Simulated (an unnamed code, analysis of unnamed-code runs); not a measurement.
**Preparing Li2O (Fm-3m) as a host crystal**

Aim: the runs on the perfect crystal Li2O (Fm-3m) that a defect calculation needs first.

Calculated with the unnamed code; plane-wave PAW DFT, r2SCAN; relaxation of the host's cell and atoms, in the first sound run; inputs show where later runs differ.

### 1. The structure

It takes space group Fm-3m (No. 225, cubic). Conventional cell: a = 4.580 Å, b = 4.580 Å, c = 4.580 Å, α = 90.00°, β = 90.00°, γ = 90.00°. Nearest to Li lie 4 O at 1.98 Å. Nearest to O lie 8 Li at 1.98 Å. Farther neighbours and most contacts between anions are not listed.

### 2. Host cell relaxation

Cell and atoms are relaxed together, until forces and stress fall under their thresholds.

The input, cell/input.yaml:

```yaml
crystal:
  lattice:
    - [0.0, 2.2899436, 2.2899436]
    - [2.2899436, 0.0, 2.2899436]
    - [2.2899436, 2.2899436, 0.0]
  atoms:
    - { symbol: Li, position: [0.75, 0.75, 0.75] }
    - { symbol: Li, position: [0.25, 0.25, 0.25] }
    - { symbol: O, position: [0.0, 0.0, 0.0] }
basis:
  ecutwfc: 500
  xc_grid: 2
hamiltonian:
  xc: r2scan
kpoints:
  mp_grid: { grid: [10, 10, 10] }
scf:
  occupations: { method: fixed }
  max_iter: 100
relax:
  f_tol: 0.005
  max_steps: 60
  cell: {}
output:
  forces: true
  stress: true
checkpoint:
  write: "../cell.run"
  compress: false
  write_wavefunctions: false
  write_every: 100000
```

Command:

```console
> dft run input.yaml --threads 4 --pin off --max-ram 7536MiB --backend cpu --events-out ev --progress --plain --runs-dir out
```

Numbers of over 12 decimals in the logs are rounded to 6 here.

Log:

```text
[... repeated set-up lines and file paths are left out, and long positions are rounded to six places ...]
Engine: dft, x86_64-unknown-linux-gnu
Pseudopotentials: kind: paw
Pseudopotential: Li, paw, valence charge 3, recommended cutoff 500 eV (meta_gga), Li.paw
Pseudopotential: O, paw, valence charge 6, recommended cutoff 500 eV (meta_gga), O.paw
Functional definition: r2SCAN
  parameter k0 = 0.174
  parameter k1 = 0.065
  parameter a1 = 4.9479
  exchange = r2scan_x(k0 = k0, k1 = k1, a1 = a1)
  correlation = r2scan_c
Crystal: 3 atoms, lattice volume = 24.016 Å³
Basis set: ecut = 500 eV, 609 PW (Γ), exchange–correlation on 48×48×48 points (8 copies of the dense FFT grid, shifted against one another)
Bands: 10, of which v1, the nominal top of the filled ones, is band 6 counted from 1 (5 counted from 0)
Symmetry: 48 space group operations
Space group: Fm-3m (ITA 225), of the structure as read, at distance tolerance 2.9e-5 Å
k-points: 47 of 1000
Non-local potential: Li, projectors of the file, l = 0: 3, l = 1: 2, l = 2: 1
Non-local potential: O, projectors of the file, l = 0: 2, l = 1: 2, l = 2: 1
PAW form: soft (Blöchl's): semilocal exchange-correlation on the pseudo side does not see the compensation charge
PAW frozen core: O, regenerated for the run's functional (the file was generated under x = pbe(κ = 0.804, μ = 0.219515), c = pbe(β = 0.066725))
PAW one-centre angular grid: Li, 302 points (default); XC on 327 of its mesh's 2665 points in the sphere
PAW one-centre angular grid: O, 302 points (default); XC on 160 Gauss nodes
Initial density: superposition of atomic densities (neutral atoms: chi_scale 0, normalization atom), corrected by the library's trained network
Initial wavefunctions: pseudopotential atomic-orbital guess
Functional: x = r2scan, c = r2scan; τ floored in thin density (d = 2e-4 eV/Å³)
SCF iter   1: F=—  HF=-982.103380 eV  |F-HF|=—  |Δ(HF+E_count)|=         —  Δρ=6.78e-3  dr2=1.22e-2  dr2_τ=6.24e-2  ethr=1.77e-3  ⟨swp⟩=4.0  Hψ=2513  notcnv=0  defer=56
preconditioner: auto → none  [insulator: Δε(μ)=5.871 eV  Ē_g=17.534 eV  n_scr=8 (ndim 8)  ℏωp=21.4 eV  f_vac=0.000  ε∞_Penn≈2.5]
SCF iter   2: F=—  HF=-982.197239 eV  |F-HF|=—  |Δ(HF+E_count)|=   9.39e-2  Δρ=5.18e-3  dr2=2.20e-3  dr2_τ=6.83e-4  ethr=1.01e-4  ⟨swp⟩=3.0  Hψ=1348  notcnv=0  defer=87
SCF iter   3: F=—  HF=-982.197030 eV  |F-HF|=—  |Δ(HF+E_count)|=   2.09e-4  Δρ=1.73e-3  dr2=5.28e-4  dr2_τ=4.33e-5  ethr=1.83e-5  ⟨swp⟩=2.1  Hψ=705  notcnv=0  defer=87
SCF iter   4: F=—  HF=-982.196973 eV  |F-HF|=—  |Δ(HF+E_count)|=   5.74e-5  Δρ=6.40e-4  dr2=4.90e-5  dr2_τ=4.82e-6  ethr=4.40e-6  ⟨swp⟩=2.0  Hψ=571  notcnv=0  defer=87
SCF iter   5: F=—  HF=-982.196968 eV  |F-HF|=—  |Δ(HF+E_count)|=   5.24e-6  Δρ=1.47e-4  dr2=1.41e-6  dr2_τ=3.43e-7  ethr=4.08e-7  ⟨swp⟩=1.1  Hψ=473  notcnv=0
SCF iter   6: F=-982.196968 eV  HF=-982.196968 eV  |F-HF|=3.66e-8  |Δ(HF+E_count)|=   9.70e-8  Δρ=2.72e-5  dr2=5.35e-8  dr2_τ=9.03e-9  ethr=8.33e-10  ⟨swp⟩=2.0  Hψ=1697  notcnv=0
SCF 1 converged in 6 iterations: F = -982.196968 eV  dr2 = 5.35e-8
  greatest PAW one-centre occupation: 0.999 electrons in one spin orbital (limit 2), on the Li atom at site 1 (counted from 0), in its partial waves of l = 0
relax step   1: F+E_penalty+E_count = -982.19696777 eV  Δ(F+E_penalty+E_count) = +0.000e0 eV  max|allowed force component| = 1.465e-17 eV/Å  Δτ_max = 0.0000 Å  P = -0.393 GPa  Ω = 24.016 Å³  (6 SCF iters, dr2 threshold 1.00e-7 eV, accepted)
[... the SCF cycles and remarks between the steps are left out from here to the last step ...]
relax step   2: F+E_penalty+E_count = -982.19704823 eV  Δ(F+E_penalty+E_count) = -8.046e-5 eV  max|allowed force component| = 5.860e-17 eV/Å  Δτ_max = 0.0000 Å  P = -0.271 GPa  Ω = 23.982 Å³  energy of the carried Pulay correction = +8.833e-6 eV  (3 SCF iters, dr2 threshold 3.00e-7 eV, accepted)
relax step   3: F+E_penalty+E_count = -982.19713158 eV  Δ(F+E_penalty+E_count) = -8.335e-5 eV  max|allowed force component| = 1.449e-16 eV/Å  Δτ_max = 0.0000 Å  P = +0.006 GPa  Ω = 23.905 Å³  energy of the carried Pulay correction = +2.847e-5 eV  (4 SCF iters, dr2 threshold 1.84e-7 eV, accepted)
Initial wavefunctions: pseudopotential atomic-orbital guess (no wavefunctions were taken with the density)
iter 1 solved again at ethr=1.88e-7 eV; its pass at ethr=3.10e-3 eV (dr2=2.25e-5 eV) is discarded
SCF iter   1: F=—  HF=-982.197100 eV  |F-HF|=—  |Δ(HF+E_count)|=         —  Δρ=1.60e-5  dr2=2.00e-8  dr2_τ=1.38e-8  ethr=1.88e-7  ⟨swp⟩=2.0  Hψ=3374  notcnv=0  defer=56
SCF iter   2: F=—  HF=-982.197100 eV  |F-HF|=—  |Δ(HF+E_count)|=   2.47e-7  Δρ=7.68e-6  dr2=4.34e-9  dr2_τ=1.46e-9  ethr=1.66e-10  ⟨swp⟩=2.5  Hψ=745  notcnv=0  defer=1
SCF iter   3: F=—  HF=-982.197100 eV  |F-HF|=—  |Δ(HF+E_count)|=   3.12e-9  Δρ=3.89e-6  dr2=1.36e-9  dr2_τ=4.23e-10  ethr=3.62e-11  ⟨swp⟩=2.1  Hψ=622  notcnv=0  defer=1
SCF iter   4: F=-982.197100 eV  HF=-982.197100 eV  |F-HF|=6.03e-12  |Δ(HF+E_count)|=  6.91e-10  Δρ=1.69e-7  dr2=6.11e-12  dr2_τ=6.78e-13  ethr=1.00e-12  ⟨swp⟩=3.1  Hψ=1884  notcnv=0
SCF 4 converged in 4 iterations: F = -982.197100 eV  dr2 = 6.11e-12
relax step   4: F+E_penalty+E_count = -982.19709960 eV  Δ(F+E_penalty+E_count) = +3.198e-5 eV  max|allowed force component| = 1.527e-16 eV/Å  Δτ_max = 0.0000 Å  P = +0.007 GPa  Ω = 23.905 Å³  stress off target by 6.90e-3 GPa  SCF on the basis re-selected at this cell (its energy is not comparable with the rows above)  (4 SCF iters)
basis re-selected at this cell: Δ(F+E_penalty+E_count) = +3.198e-5 eV, ΔP = +0.001 GPa vs the last step (what re-selecting the basis moved, of the pressure what is left beyond the Pulay correction that the steps carried, after the strain that the cell walked [...]
SCF converged after 4 iterations
Free energy (F): -982.197100 eV
Harris-Foulkes:  -982.197100 eV  (|F-HF|=6.03e-12)
Internal energy: -982.197100 eV  (E = F + TS)
E sigma→0 (E₀):  -982.197100 eV
Fermi energy:    2.734631 eV
--- Per-component energies (eV) ---
  E_band       = -182.788667
  E_kinetic    = 224.593839
  E_local      = -562.319275  (includes V_loc(G=0)·N_el)
  E_nonlocal   = -18.737025
  E_hartree    = 186.536950
  E_xc         = -96.851091
  E_vxc        = -139.487063  (∫ρ·V_xc dr)
  E_paw        = -203.781430  (= ΣΔE_a)
  E_vpaw       = -68.956284  (= ΣTr[D̂ρ^β])
  E_aug_tail   = 0.000911  (compensation charges beyond the density's cutoff)
  E_vtau       = 9.042363  (kinetic-family band-sum trace: ∫τ·v_τ [+ j·A + Jᵃ·Aᵃ] dr)
  E_ewald      = -511.608037
  E_core_change = -0.031941  (= ΣΔE_core)
  E_smearing   = -0.000000  (= −TS)
  E_closure    = 0.000000  (closes the sum)
  Σ components = -982.197100   (vs F -982.197100, Δ=0.00e0)
--- Forces (eV/Å), atoms counted from 1 ---
  atom   1  Li    -0.00000000    -0.00000000    -0.00000000
  atom   2  Li     0.00000000     0.00000000     0.00000000
  atom   3  O      0.00000000     0.00000000     0.00000000
  max |Σ_I F_I| component: 6.48e-17 eV/Å
--- Stress (GPa, compression-positive) ---
        0.006899      -0.000000      -0.000000
       -0.000000       0.006899       0.000000
       -0.000000       0.000000       0.006899
  P = ⅓ Tr σ = 0.0069 GPa (0.069 kbar)
--- Relaxed structure (3 steps of the walk, 3 accepted, 1 SCFs on fresh bases) ---
  F+E_penalty+E_count = -982.19709960 eV   max|allowed force component| = 1.527e-16 eV/Å   (the final SCF, on the basis selected at the relaxed cell)
  cell:  # Å, volume = 23.9051 Å³
    - [0, 2.286408, 2.286408]
    - [2.286408, 0, 2.286408]
    - [2.286408, 2.286408, 0]
  atoms:
    - { symbol: Li, position: [0.750000, 0.750000, 0.750000] }
    - { symbol: Li, position: [0.25, 0.25, 0.25] }
    - { symbol: O, position: [0, 0, 0] }
```

The job ended after 1.4 s (4 threads of Intel Xeon Platinum 8375C at 2.90GHz (Ice Lake), shared host; peak memory 0.37 GiB).

Step by step:

```
step  energy less that of the first step (eV)  largest force component (eV/Å)  pressure (GPa)  volume (Å³)
   1                                   0.0000                          0.0000           -0.39        24.02
   2                                  -0.0001                          0.0000           -0.27        23.98
   3                                  -0.0002                          0.0000            0.01        23.91
  4*                                  -0.0001                          0.0000            0.01        23.91
```

Relaxation steps marked * repeat the geometry before them on a plane-wave basis chosen anew for their cell, so energy and pressure can jump there.

Forces are held to the 48 operations that the run works with; a distortion that breaks them can't arise in this run.

```csv
"conventional cell, symmetrised",before,after,change
a (Å),4.580,4.573,-0.2 %
b (Å),4.580,4.573,-0.2 %
c (Å),4.580,4.573,-0.2 %
volume (Å³/atom),8.01,7.97,-0.5 %
```

The relaxed structure:

```
Li O
1.0
     0.00000    2.28641    2.28641
     2.28641    0.00000    2.28641
     2.28641    2.28641    0.00000
Li O
2 1
Direct
  0.75000 0.75000 0.75000
  0.25000 0.25000 0.25000
  0.00000 0.00000 0.00000
```

This step gave:

```yaml
pressure: 0.006899 GPa
```

### 3. Defect free supercell relaxed from its symmetric sites

This cell, the one that will hold the defects, is built from the relaxed host. Symmetry fixes every atom, so this run gives the energy of the symmetric cell at the supercell's k-points, the reference for the test of stability.

This step: plane-wave PAW DFT, r2SCAN; relaxation of the defect-free supercell from its symmetric sites (unnamed code).

System of this step: Li2O (Fm-3m). The cell holds 96 atoms: 64 Li and 32 O. Cell: a = 9.146 Å, b = 9.146 Å, c = 9.146 Å, α = 90.0°, β = 90.0°, γ = 90.0°.

The input, pristine.symmetric/input.yaml:

```yaml
crystal:
  lattice:
    - [9.1456333511, 0.0, 0.0]
    - [0.0, 9.1456333511, 0.0]
    - [0.0, 0.0, 9.1456333511]
  atoms:
    - { symbol: Li, position: [0.125, 0.125, 0.375] }
    - { symbol: Li, position: [0.125, 0.375, 0.125] }
    - { symbol: Li, position: [0.375, 0.125, 0.125] }
    - { symbol: Li, position: [0.375, 0.375, 0.375] }
    - { symbol: Li, position: [0.125, 0.125, 0.125] }
    - { symbol: Li, position: [0.125, 0.375, 0.375] }
    - { symbol: Li, position: [0.375, 0.125, 0.375] }
    - { symbol: Li, position: [0.375, 0.375, 0.125] }
    - { symbol: O, position: [0.0, 0.0, 0.0] }
    - { symbol: O, position: [0.0, 0.25, 0.25] }
    - { symbol: O, position: [0.25, 0.0, 0.25] }
    - { symbol: O, position: [0.25, 0.25, 0.0] }
    - { symbol: Li, position: [0.125, 0.125, 0.875] }
    - { symbol: Li, position: [0.125, 0.375, 0.625] }
    - { symbol: Li, position: [0.375, 0.125, 0.625] }
    - { symbol: Li, position: [0.375, 0.375, 0.875] }
    - { symbol: Li, position: [0.125, 0.125, 0.625] }
    - { symbol: Li, position: [0.125, 0.375, 0.875] }
    - { symbol: Li, position: [0.375, 0.125, 0.875] }
    - { symbol: Li, position: [0.375, 0.375, 0.625] }
    - { symbol: O, position: [0.0, 0.0, 0.5] }
    - { symbol: O, position: [0.0, 0.25, 0.75] }
    - { symbol: O, position: [0.25, 0.0, 0.75] }
    - { symbol: O, position: [0.25, 0.25, 0.5] }
    - { symbol: Li, position: [0.125, 0.625, 0.375] }
    - { symbol: Li, position: [0.125, 0.875, 0.125] }
    - { symbol: Li, position: [0.375, 0.625, 0.125] }
    - { symbol: Li, position: [0.375, 0.875, 0.375] }
    - { symbol: Li, position: [0.125, 0.625, 0.125] }
    - { symbol: Li, position: [0.125, 0.875, 0.375] }
[... 60 atom lines left out ...]
    - { symbol: Li, position: [0.875, 0.625, 0.875] }
    - { symbol: Li, position: [0.875, 0.875, 0.625] }
    - { symbol: O, position: [0.5, 0.5, 0.5] }
    - { symbol: O, position: [0.5, 0.75, 0.75] }
    - { symbol: O, position: [0.75, 0.5, 0.75] }
    - { symbol: O, position: [0.75, 0.75, 0.5] }
basis:
  ecutwfc: 500
  xc_grid: 2
hamiltonian:
  xc: r2scan
kpoints:
  mp_grid: { grid: [1, 1, 1] }
scf:
  occupations: { method: fermi_dirac, width: 0.01 }
  max_iter: 80
output:
  forces: true
relax:
  f_tol: 0.01
  max_steps: 60
  escape_saddle: false
checkpoint:
  write: "../pristine.symmetric.run"
  compress: false
  write_wavefunctions: false
  write_every: 100000
```

Log:

```text
[...]
Crystal: 96 atoms, lattice volume = 764.965 Å³
Basis set: ecut = 500 eV, 19549 PW (Γ), exchange–correlation on 144×144×144 points (8 copies of the dense FFT grid, shifted against one another)
Bands: 288, of which v1, the nominal top of the filled ones, is band 192 counted from 1 (191 counted from 0)
Symmetry: 1536 space group operations
[...]
k-points: 1
[...]
SCF iter   1: F=—  HF=-31427.113691 eV  |F-HF|=—  |Δ(HF+E_count)|=         —  Δρ=6.74e-3  dr2=3.82e-1  dr2_τ=2.02e0  ethr=1.77e-3  ⟨swp⟩=6.0  Hψ=1268  notcnv=0  defer=25
[...]
SCF iter   3: F=—  HF=-31430.120415 eV  |F-HF|=—  |Δ(HF+E_count)|=   7.74e-4  Δρ=1.12e-3  dr2=9.40e-3  dr2_τ=8.46e-4  ethr=1.82e-5  ⟨swp⟩=2.0  Hψ=200  notcnv=0  defer=26
automatic band count: iteration 3 solves 222 bands in place of 288: the levels show a gap, and the empty bands left out lie too high to hold charge; the band table lists the bands solved (type scf.n_extra_bands for more)
SCF iter   4: F=—  HF=-31430.119449 eV  |F-HF|=—  |Δ(HF+E_count)|=   9.66e-4  Δρ=2.94e-4  dr2=4.63e-4  dr2_τ=5.94e-5  ethr=2.45e-6  ⟨swp⟩=2.0  Hψ=327  notcnv=0  defer=26
[...]
SCF iter   7: F=-31430.120062 eV  HF=-31430.120062 eV  |F-HF|=2.08e-9  |Δ(HF+E_count)|=   1.64e-7  Δρ=8.24e-7  dr2=4.38e-9  dr2_τ=2.90e-10  ethr=2.60e-11  ⟨swp⟩=2.0  Hψ=741  notcnv=0
SCF 1 converged in 7 iterations: F = -31430.120062 eV  dr2 = 4.38e-9
[...]
relax step   1: F+E_penalty+E_count = -31430.12006197 eV  Δ(F+E_penalty+E_count) = +0.000e0 eV  max|allowed force component| = 4.645e-25 eV/Å  Δτ_max = 0.0000 Å  (7 SCF iters, accepted)
[...]
SCF iter   2: F=-31430.120062 eV  HF=-31430.120062 eV  |F-HF|=8.29e-10  |Δ(HF+E_count)|=   1.87e-9  Δρ=4.55e-7  dr2=1.53e-9  dr2_τ=6.69e-11  ethr=1.07e-12  ⟨swp⟩=2.0  Hψ=484  notcnv=0
SCF 2 converged in 2 iterations: F = -31430.120062 eV  dr2 = 1.53e-9
SCF converged after 2 iterations
Free energy (F): -31430.120062 eV
[...]
Internal energy: -31430.120062 eV  (E = F + TS)
E sigma→0 (E₀):  -31430.120062 eV
Fermi energy:    5.621395 eV
[...]
--- Relaxed structure (1 steps of the walk, 1 accepted, 0 SCFs on fresh bases) ---
  F+E_penalty+E_count = -31430.12006197 eV   max|allowed force component| = 4.645e-25 eV/Å
  atoms:
    - { symbol: Li, position: [0.125000, 0.125000, 0.375000] }
    - { symbol: Li, position: [0.125000, 0.375000, 0.125000] }
    - { symbol: Li, position: [0.375000, 0.125000, 0.125000] }
    - { symbol: Li, position: [0.375000, 0.375000, 0.375000] }
    - { symbol: Li, position: [0.125000, 0.125000, 0.125000] }
    - { symbol: Li, position: [0.125000, 0.375000, 0.375000] }
    - { symbol: Li, position: [0.375000, 0.125000, 0.375000] }
    - { symbol: Li, position: [0.375000, 0.375000, 0.125000] }
    - { symbol: O, position: [0.0, 0.0, 0.0] }
    - { symbol: O, position: [0.0, 0.250000, 0.250000] }
    - { symbol: O, position: [0.250000, 0.0, 0.250000] }
    - { symbol: O, position: [0.250000, 0.250000, 0.0] }
    - { symbol: Li, position: [0.125000, 0.125000, 0.875000] }
    - { symbol: Li, position: [0.125000, 0.375000, 0.625] }
    - { symbol: Li, position: [0.375000, 0.125000, 0.625] }
    - { symbol: Li, position: [0.375000, 0.375000, 0.875000] }
    - { symbol: Li, position: [0.125000, 0.125000, 0.625] }
    - { symbol: Li, position: [0.125000, 0.375000, 0.875000] }
    - { symbol: Li, position: [0.375000, 0.125000, 0.875000] }
    - { symbol: Li, position: [0.375000, 0.375000, 0.625] }
    - { symbol: O, position: [0.0, 0.0, 0.500000] }
    - { symbol: O, position: [0.0, 0.250000, 0.750000] }
    - { symbol: O, position: [0.250000, 0.0, 0.750000] }
    - { symbol: O, position: [0.250000, 0.250000, 0.500000] }
    - { symbol: Li, position: [0.125000, 0.625, 0.375000] }
    - { symbol: Li, position: [0.125000, 0.875000, 0.125000] }
    - { symbol: Li, position: [0.375000, 0.625, 0.125000] }
    - { symbol: Li, position: [0.375000, 0.875000, 0.375000] }
    - { symbol: Li, position: [0.125000, 0.625, 0.125000] }
    - { symbol: Li, position: [0.125000, 0.875000, 0.375000] }
    - { symbol: Li, position: [0.375000, 0.625, 0.375000] }
    - { symbol: Li, position: [0.375000, 0.875000, 0.125000] }
    - { symbol: O, position: [0.0, 0.500000, 0.0] }
    - { symbol: O, position: [0.0, 0.750000, 0.250000] }
    - { symbol: O, position: [0.250000, 0.500000, 0.250000] }
    - { symbol: O, position: [0.250000, 0.750000, 0.0] }
    - { symbol: Li, position: [0.125000, 0.625, 0.875000] }
    - { symbol: Li, position: [0.125000, 0.875000, 0.625] }
    - { symbol: Li, position: [0.375000, 0.625, 0.625] }
    - { symbol: Li, position: [0.375000, 0.875000, 0.875000] }
    - { symbol: Li, position: [0.125000, 0.625, 0.625] }
    - { symbol: Li, position: [0.125000, 0.875000, 0.875000] }
    - { symbol: Li, position: [0.375000, 0.625, 0.875000] }
    - { symbol: Li, position: [0.375000, 0.875000, 0.625] }
    - { symbol: O, position: [0.0, 0.500000, 0.500000] }
    - { symbol: O, position: [0.0, 0.750000, 0.750000] }
    - { symbol: O, position: [0.250000, 0.500000, 0.750000] }
    - { symbol: O, position: [0.250000, 0.750000, 0.500000] }
    - { symbol: Li, position: [0.625, 0.125000, 0.375000] }
    - { symbol: Li, position: [0.625, 0.375000, 0.125000] }
    - { symbol: Li, position: [0.875000, 0.125000, 0.125000] }
    - { symbol: Li, position: [0.875000, 0.375000, 0.375000] }
    - { symbol: Li, position: [0.625, 0.125000, 0.125000] }
    - { symbol: Li, position: [0.625, 0.375000, 0.375000] }
    - { symbol: Li, position: [0.875000, 0.125000, 0.375000] }
    - { symbol: Li, position: [0.875000, 0.375000, 0.125000] }
    - { symbol: O, position: [0.500000, 0.0, 0.0] }
    - { symbol: O, position: [0.500000, 0.250000, 0.250000] }
    - { symbol: O, position: [0.750000, 0.0, 0.250000] }
    - { symbol: O, position: [0.750000, 0.250000, 0.0] }
[...]
- { symbol: O, position: [0.500000, 0.0, 0.500000] }
    - { symbol: O, position: [0.500000, 0.250000, 0.750000] }
    - { symbol: O, position: [0.750000, 0.0, 0.750000] }
    - { symbol: O, position: [0.750000, 0.250000, 0.500000] }
[...]
- { symbol: Li, position: [0.625, 0.625, 0.125000] }
    - { symbol: Li, position: [0.625, 0.875000, 0.375000] }
    - { symbol: Li, position: [0.875000, 0.625, 0.375000] }
    - { symbol: Li, position: [0.875000, 0.875000, 0.125000] }
    - { symbol: O, position: [0.500000, 0.500000, 0.0] }
    - { symbol: O, position: [0.500000, 0.750000, 0.250000] }
    - { symbol: O, position: [0.750000, 0.500000, 0.250000] }
    - { symbol: O, position: [0.750000, 0.750000, 0.0] }
    - { symbol: Li, position: [0.625, 0.625, 0.875000] }
    - { symbol: Li, position: [0.625, 0.875000, 0.625] }
    - { symbol: Li, position: [0.875000, 0.625, 0.625] }
    - { symbol: Li, position: [0.875000, 0.875000, 0.875000] }
    - { symbol: Li, position: [0.625, 0.625, 0.625] }
    - { symbol: Li, position: [0.625, 0.875000, 0.875000] }
    - { symbol: Li, position: [0.875000, 0.625, 0.875000] }
    - { symbol: Li, position: [0.875000, 0.875000, 0.625] }
    - { symbol: O, position: [0.500000, 0.500000, 0.500000] }
    - { symbol: O, position: [0.500000, 0.750000, 0.750000] }
    - { symbol: O, position: [0.750000, 0.500000, 0.750000] }
    - { symbol: O, position: [0.750000, 0.750000, 0.500000] }
```

It took 7.2 s on 4 threads; peak memory 1.3 GiB.

The forces vanish from the start, and no atom moves.

(Continued in part 2 of 2.)

[Logs are printed without paths, hosts, clocks, repeated set-up lines and the standing remarks that a program may print on its own settings, such as how far it seeks lower states.]

[Hosts, paths, dates, database ids (printed as entryN), source tags and the programs' standing remarks are cut or masked in the printed files.]

[Runs of the host that timed out are not shown.]

[For some hosts the program warned that the k-mesh of the response run may be too coarse for force constants and the static dielectric constant; such warnings are not always shown.]
